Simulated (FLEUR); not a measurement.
# MnGe: parallel and opposed starts, part 3 of 3

Aim: find out whether MnGe carries moments, and which collinear order costs least.

FLEUR MaX-R8.1; PBE; all-electron FLAPW, Dirac cores, scalar-relativistic bands.

So far. Step 2 (Order 1, typed as ferro ++++): After 25 cycles the largest moment stands at 2.13 μB. Step 3 (Order 2, typed as antiferro ++--): It lies 103 meV a seeded atom over the first start, and its largest moment is 1.85 μB against 2.13 μB.

**5. Start 4: no spin polarisation**

Without spin polarisation no moment can form, so the difference from the other runs is what forming moments gains.

Input file inp.xml:

```
<?xml version="1.0" encoding="UTF-8" standalone="no"?>
<fleurInput fleurInputVersion="0.39">
   <comment>
      MnGe
   </comment>
   <calculationSetup>
      <cutoffs Kmax="3.69" Gmax="11.1" GmaxXC="11.1" numbands="0"/>
      <scfLoop itmax="90" minDistance="0.00002" maxIterBroyd="15" imix="Anderson" alpha="0.05" precondParam="0.0" spinf="2.0" sdNocoIR="T"/>
      <coreElectrons ctail="T" frcor="F" kcrel="0" coretail_lmax="0"/>
      <xcFunctional name="pbe" relativisticCorrections="F"/>
      <magnetism jspins="1"/>
      <soc l_soc="F" theta="0.0" phi="0.0" spav="F"/>
      <expertModes spex="0" secvar="F"/>
      <geometryOptimization l_f="F" forcealpha="1.0" forcemix="BFGS" epsdisp="0.00001" epsforce="0.00001"/>
      <ldaU l_linMix="F" mixParam="0.05" spinf="1.0"/>
   </calculationSetup>
   <cell>
      <bzIntegration valenceElectrons="116.0" mode="hist" fermiSmearingEnergy="0.00183747">
         <kPointListSelection listName="default-1"/>
         <xi:include xmlns:xi="http://www.w3.org/2001/XInclude" href="kpts.xml"> </xi:include>
      </bzIntegration>
      <xi:include xmlns:xi="http://www.w3.org/2001/XInclude" href="sym.xml"> </xi:include>
      <bulkLattice scale="1.0">
         <bravaisMatrix>
            <row-1>    8.9289617212969397     0.0000000000000000     0.0000000000000000</row-1>
            <row-2>    0.0000000000000000     8.9289617212969397     0.0000000000000000</row-2>
            <row-3>    0.0000000000000000     0.0000000000000000     8.9289617212969397</row-3>
         </bravaisMatrix>
      </bulkLattice>
   </cell>
   <atomSpecies>
      <species name="Manganese (Mn)" element="Mn" atomicNumber="25">
         <mtSphere radius="2.22" gridPoints="735" logIncrement="0.016"/>
         <atomicCutoffs lmax="8" lnonsphr="6"/>
         <electronConfig flipSpins="F">
            <coreConfig>(1s1/2) (2s1/2) (2p1/2) (2p3/2)</coreConfig>
            <valenceConfig>(3s1/2) (3p1/2) (3p3/2) (4s1/2) (3d3/2) (3d5/2)</valenceConfig>
            <stateOccupation state="(3d3/2)" spinUp="1.000000" spinDown="1.000000"/>
            <stateOccupation state="(3d5/2)" spinUp="1.500000" spinDown="1.500000"/>
         </electronConfig>
         <energyParameters s="4" p="4" d="3" f="4"/>
         <lo type="SCLO" l="0" n="3" eDeriv="0"/>
         <lo type="SCLO" l="1" n="3" eDeriv="0"/>
      </species>
      <species name="Germanium (Ge)" element="Ge" atomicNumber="32">
         <mtSphere radius="2.22" gridPoints="735" logIncrement="0.017"/>
         <atomicCutoffs lmax="8" lnonsphr="6"/>
         <electronConfig flipSpins="F">
            <coreConfig>(1s1/2) (2s1/2) (2p1/2) (2p3/2) (3s1/2) (3p1/2) (3p3/2)</coreConfig>
            <valenceConfig>(4s1/2) (3d3/2) (3d5/2) (4p1/2) (4p3/2)</valenceConfig>
            <stateOccupation state="(4p1/2)" spinUp="0.333333" spinDown="0.333333"/>
            <stateOccupation state="(4p3/2)" spinUp="0.666667" spinDown="0.666667"/>
         </electronConfig>
         <energyParameters s="4" p="4" d="3" f="4"/>
      </species>
   </atomSpecies>
   <atomGroups>
      <atomGroup species="Manganese (Mn)">
         <relPos label="                   1">-.3628881800 .1371118200 .3628881800</relPos>
         <relPos label="                   2">.1371118200 .3628881800 -.3628881800</relPos>
         <relPos label="                   3">.3628881800 -.3628881800 .1371118200</relPos>
         <relPos label="                   4">-.1371118200 -.1371118200 -.1371118200</relPos>
         <force calculate="T" relaxXYZ="TTT"/>
      </atomGroup>
      <atomGroup species="Germanium (Ge)">
         <relPos label="                   5">.3423633700 -.1576366300 -.3423633700</relPos>
         <relPos label="                   6">-.1576366300 -.3423633700 .3423633700</relPos>
         <relPos label="                   7">-.3423633700 .3423633700 -.1576366300</relPos>
         <relPos label="                   8">.1576366300 .1576366300 .1576366300</relPos>
         <force calculate="T" relaxXYZ="TTT"/>
      </atomGroup>
   </atomGroups>
   <output dos="F" band="F" slice="F">
      <bandDOS minEnergy="-.5*Htr" maxEnergy="0.5*Htr" sigma="0.015" storeEVData="T"/>
      <plotting iplot="0" polar="F">
         <plot TwoD="T" vec1="  1.0  0.0  0.0" vec2="  0.0  1.0  0.0" vec3="  0.0  0.0  1.0" zero="  0.0  0.0  0.0" file="plot"/>
      </plotting>
      <moessbauerParams electricFieldGradient="F" isomerShift="F" coreHyperfine="F" valenceHyperfine="F"/>
   </output>
</fleurInput>
```

Input file crystal.txt:

```
MnGe
&input film=F cartesian=F /
4.72500306000  0.00000000000  0.00000000000
0.00000000000  4.72500306000  0.00000000000
0.00000000000  0.00000000000  4.72500306000
1.8897261246
1.0 1.0 1.0

8
25 0.63711182000  0.13711182000  0.36288818000
25 0.13711182000  0.36288818000  0.63711182000
25 0.36288818000  0.63711182000  0.13711182000
25 0.86288818000  0.86288818000  0.86288818000
32 0.34236337000  0.84236337000  0.65763663000
32 0.84236337000  0.65763663000  0.34236337000
32 0.65763663000  0.34236337000  0.84236337000
32 0.15763663000  0.15763663000  0.15763663000

&kpt div1=8 div2=8 div3=8 gamma=T /
```

The run is started by

```console
OMP_NUM_THREADS=1 inpgen -f crystal.txt > inpgen.log  # inp.xml is then edited as shown
OMP_NUM_THREADS=1 mpirun -n 4 fleur_MPI > fleur.log
```

Log:

```text
[banner, memory and clock lines left out]
Welcome to FLEUR        (www.flapw.de)
      MaX-Release 8.1          (www.max-centre.eu)

 ========== k-point set info ==========
 Selected k-point list: default-1
 k-point list type: mesh
 0 x 0 x 0
 Number of k points: 48

 [... set-up left out ...]
 Iteration:     1   Distance:      12.69367532 me/bohr^3
 Iteration:     2   Distance:      10.35922696 me/bohr^3
 Iteration:     3   Distance:       7.99212157 me/bohr^3
 Iteration:     4   Distance:       3.77641081 me/bohr^3
 Iteration:     5   Distance:       3.63141239 me/bohr^3
[...]
<FermiEnergy value="0.3978828785" units="Htr"/>
         [... left out ...]
         <totalEnergy value="   -13030.9402574906" units="Htr">
            <sumOfEigenvalues value="    -7492.3397463419">
               <coreElectrons value="-7431.0242525005"/>
               <valenceElectrons value="-61.3154938415"/>
            </sumOfEigenvalues>
         [... left out ...]
            <freeEnergy value="-13030.9438814592"/>
            <extrapolationTo0K value="-13030.9420694749"/>
         </totalEnergy>
         <densityConvergence units="me/bohr^3">
            <chargeDensity spin="1" distance="0.0000174470"/>
         </densityConvergence>
      </iteration>
```

The job ended after 64 s (4 MPI ranks of Intel Xeon 6975P-C (Granite Rapids), shared host; peak memory 0.33 GiB).

Read from the output:

| Property | Result |
| --- | --- |
| free energy | -354590.0471 eV |
| program's band gap on this mesh (in a metal only a level spacing) | 0.007358 eV |
| final state | non-magnetic (no spin polarisation) |

It lies 189 meV a seeded atom over the first start.

**6. The states side by side**

Free energies are divided by the number of seeded atoms.

Orders:

| start | final state | typed order kept | energy over the lowest (meV a seeded atom) | largest sphere moment (μB) | net moment (μB a primitive cell) | mesh matched | CPU time (s) |
| --- | --- | --- | --- | --- | --- | --- | --- |
| ferro ++++ | ferromagnetic, with opposed induced moments | yes | 0 | 2.126 | 7.938 | yes | 694.4 |
| antiferro ++-- | antiferromagnetic | yes | 102.8 | 1.85 | 0 | yes | 3356 |
| no spin polarisation | non-magnetic | - | 189.1 | 0 | 0 | yes | 257.1 |

**7. What came out**

```
lowest state found                 : ferromagnetic (typed ferro ++++)
largest site spin moment           : 2.13 μB
next finished state                : antiferromagnetic, 103 meV a seeded atom higher
energy gained by spin polarisation : 189 meV a seeded atom
```

In words: The lowest state found is ferromagnetic, reached from the start ferro ++++, with moments up to 2.13 μB. The next finished state costs 103 meV a seeded atom. 1 start gave no converged result and is missing from the ranking; a lower order may hide there. Only 4 starts were tried; other patterns of signs, canted and longer-period orders were not. With 4 seeded atoms in the first cell, sign patterns within that cell may remain untried. Computed site moments are spin alone, inside the muffin-tin sphere; measured ones also hold the orbital part and what lies outside the sphere, and fluctuations can lower them.

Computed beside measured:

```
        quantity  measured             PBE
moment (Mn) (μB)      1.83  2.13 (+16.2 %)
```

Measured values from arxiv:1602.01756 (2016).

**Verdict.** The moment is off by +16.2 %. No cell relaxation is part of this session.

[Logs and program files are shortened in this print: banners, set-up blocks, solver, clock and traceback lines can be left out without a mark of their own.]

[Logs are printed without paths, hosts, clocks, repeated set-up lines and the standing remarks that a program may print on its own settings, such as how far it seeks lower states.]

[Hosts, paths, dates, database ids (printed as entryN), source tags and the programs' standing remarks are cut or masked in the printed files.]

[Where a cell is said to come from a database of computed structures, the database is the Materials Project.]
